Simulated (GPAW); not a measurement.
Entries from a set of simulations; values are calculated unless marked as measured.

```cif
data_na2s
_symmetry_space_group_name_H-M 'Fm-3m'
_symmetry_Int_Tables_number 225
_cell_length_a 6.5470
_cell_length_b 6.5470
_cell_length_c 6.5470
_cell_angle_alpha 90.000
_cell_angle_beta 90.000
_cell_angle_gamma 90.000
_cell_volume 280.63
loop_
_atom_site_label
_atom_site_type_symbol
_atom_site_symmetry_multiplicity
_atom_site_Wyckoff_symbol
_atom_site_fract_x
_atom_site_fract_y
_atom_site_fract_z
_atom_site_occupancy
Na1 Na 8 c 0.25000 0.75000 0.75000 1
S1 S 4 a 0.00000 0.00000 0.00000 1
_calc_subject 'A GW chain in GPAW: Na2S (Fm-3m)'
_calc_method 'DFT, PBE, plane waves, PAW (and 1 further level or step)'
_calc_program 'GPAW 26.7.0'
_calc_settings_of_one_run 'cutoff 450 eV, GPAW PAW setups 1.2.1 data release, 4×4×4 k-mesh, nbands 123'
_calc_cost '4 runs, 75 s in all on 4 MPI ranks of Arm Neoverse V1, shared host (the runs of this entry)'
_calc_notes 'The database entry behind the starting cell differs from later determinations by our own check (about 0.15 % long). The cell and positions come from the Crystallography Open Database and are kept as given unless a step says otherwise. Bands and cutoff are finite, so the gap is not at the basis limit. The miss can reach some tenths of an eV and take either sign; the mesh is an error of its own.'
_calc_pbe_gap '2.49 eV, direct'
_calc_g0w0_gap_on_the_mesh '4.02 eV'
_calc_gw_settings '4×4×4 mesh, 113 bands, screening to 80 eV, Godby-Needs plasmon pole'
_calc_known_limits 'not at the basis limit'
```

[Paths, hosts, dates, memory and timing lines, banners, echoed tables and standing remarks are left out of the program output.]

[Logs are printed without paths, hosts, clocks, repeated set-up lines and the standing remarks that a program may print on its own settings, such as how far it seeks lower states.]

[Runs of the session that timed out or met a known fault of the program may be left out.]

[Hosts, paths, dates, database ids (printed as entryN), source tags and the programs' standing remarks are cut or masked in the printed files.]
